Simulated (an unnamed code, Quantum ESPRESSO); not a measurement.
# Li2O (Fm-3m): third-order response

Wanted: vibrational spectra of Li2O (Fm-3m) from linear and non-linear response.

Program: Quantum ESPRESSO 8.0 development, patched. Level of theory: DFT LDA, scalar-relativistic, plane waves, PseudoDojo norm-conserving pseudopotentials. Results are calculated unless marked as measured.

## Step 1: Set-up

The structure is trigonal, space group R-3m (No. 166). Conventional cell: a = 3.624 Å, b = 3.624 Å, c = 7.970 Å, α = 90.00°, β = 90.00°, γ = 120.00°. Nearest to Li lie 4 O at 1.99 to 2.20 Å. Nearest to O lie 8 Li at 1.99 to 2.20 Å. Farther neighbours and most contacts between anions are not listed.

## Step 2: A probe with smearing

A cheap run with smearing and empty bands tells whether the crystal has a gap, which decides between fixed occupations and smearing later on.

probe.in

```
 &control
    calculation='scf',
    prefix='x',
    outdir='./tmp',
    pseudo_dir='./pseudo',
    tprnfor=.true.,
    tstress=.true.,
    verbosity='high',
 /
 &system
    ibrav=0,
    nat=3,
    ntyp=2,
    ecutwfc=84.0,
    occupations='smearing',
    smearing='gaussian',
    degauss=0.01,
 /
 &electrons
    conv_thr=1.0d-07,
    mixing_beta=0.7,
    electron_maxstep=100,
 /
ATOMIC_SPECIES
 Li      6.9400  Li.upf
 O      15.9990  O.upf
CELL_PARAMETERS angstrom
     1.812000000    1.046158690    2.656666670
    -1.812000000    1.046158690    2.656666670
     0.000000000   -2.092317380    2.656666670
ATOMIC_POSITIONS crystal
 Li     0.250000000   0.250000000   0.250000000
 Li     0.750000000   0.750000000   0.750000000
 O      0.000000000   0.000000000   0.000000000
K_POINTS automatic
 6 6 6 0 0 0
```

Launch:

```bash
$ OMP_NUM_THREADS=1 mpirun -n 16 pw.x -nk 16 -in probe.in > probe.out
```

Planned after this: relaxing the cell and atoms; ground state; zone-centre response; zone-centre analysis; sum rules set otherwise: a sum rule for molecules or wires on a crystal; sum rules set otherwise (asr no); the LO-TO splitting (1 0 0); modes along a direction of q (0 0 1); modes along a direction of q (1 1 1); cross-check with the unnamed code; the two compared: QE PseudoDojo and the unnamed code, PseudoDojo. Settings of the main run: cutoff 84 Ry, 12×12×12 k-mesh, fixed occupations, response threshold 1.00e-18, field response on, Raman on, q point (0, 0, 0).

Before running: what should come out for the lowest optical zone-centre mode; and largest difference from the unnamed code, PseudoDojo?

The largest Raman activity of Li2O (Fm-3m) lies at 563 cm⁻¹ and the strongest infrared line at 481 cm⁻¹ (transverse modes). At the LDA level the optical modes of Li2O (Fm-3m) at the zone centre (no LO-TO term) run from 481 to 563 cm⁻¹. Along the directions run, the highest mode that the macroscopic field moves lies at 742 cm⁻¹.

- volume per atom: 7.55 Å³
- gap on the k-mesh: 4.98 eV
- highest optical zone-centre mode (no LO-TO term): 562.8 cm⁻¹
- lowest optical zone-centre mode: 481.0 cm⁻¹
- highest mode moved by the LO-TO term: 741.8 cm⁻¹
- mean high-frequency dielectric constant: 2.90
- largest Born charge in size (third of the trace): 1.78 e
- mean static dielectric constant: 6.89
- imaginary optical modes at the zone centre (no q mesh in this session): none
- largest difference from the unnamed code, PseudoDojo: 0.03 cm⁻¹

Lattice motion raises the mean dielectric constant from 2.898 to 6.892. The Born charge of Li is 0.8890 e against a formal charge of +1, somewhat under it. Of the 6 optical modes, 3 are infrared active alone and 3 are Raman active alone; inversion symmetry keeps the two sets apart. QE PseudoDojo and the unnamed code, PseudoDojo agree to 0.03 cm⁻¹ (0.005 % of the highest mode compared) on all solved modes but the acoustic ones at Γ, without the LO-TO term. These are harmonic frequencies at zero temperature: anharmonic shifts and linewidths and thermal expansion are left out. The build is a development version in which the Raman tensors of release 7.5 are mended; dynmat.x leaves out the electro-optic term of LO lines.

Wall times in the study that this comes from, which may hold more runs than are used here (LDA, Li2O, 3 atoms), on shared hosts:

| program | run | k-mesh | cutoff | hardware | runs | wall time |
| --- | --- | --- | --- | --- | --- | --- |
| unnamed code | DFPT phonons and Raman tensors | 12×12×12 | 1142.9 eV | 16 threads of Intel Xeon 6975P-C (Granite Rapids) | 1 | 21 s |

Each time is that of one step. Some steps read the files of earlier runs, which need not all be listed here.

[Host names and launcher messages were left out of these logs when they were recorded.]

[Logs are printed without paths, hosts, clocks, repeated set-up lines and the standing remarks that a program may print on its own settings, such as how far it seeks lower states.]

[Hosts, paths, dates, database ids (printed as entryN), source tags and the programs' standing remarks are cut or masked in the printed files.]
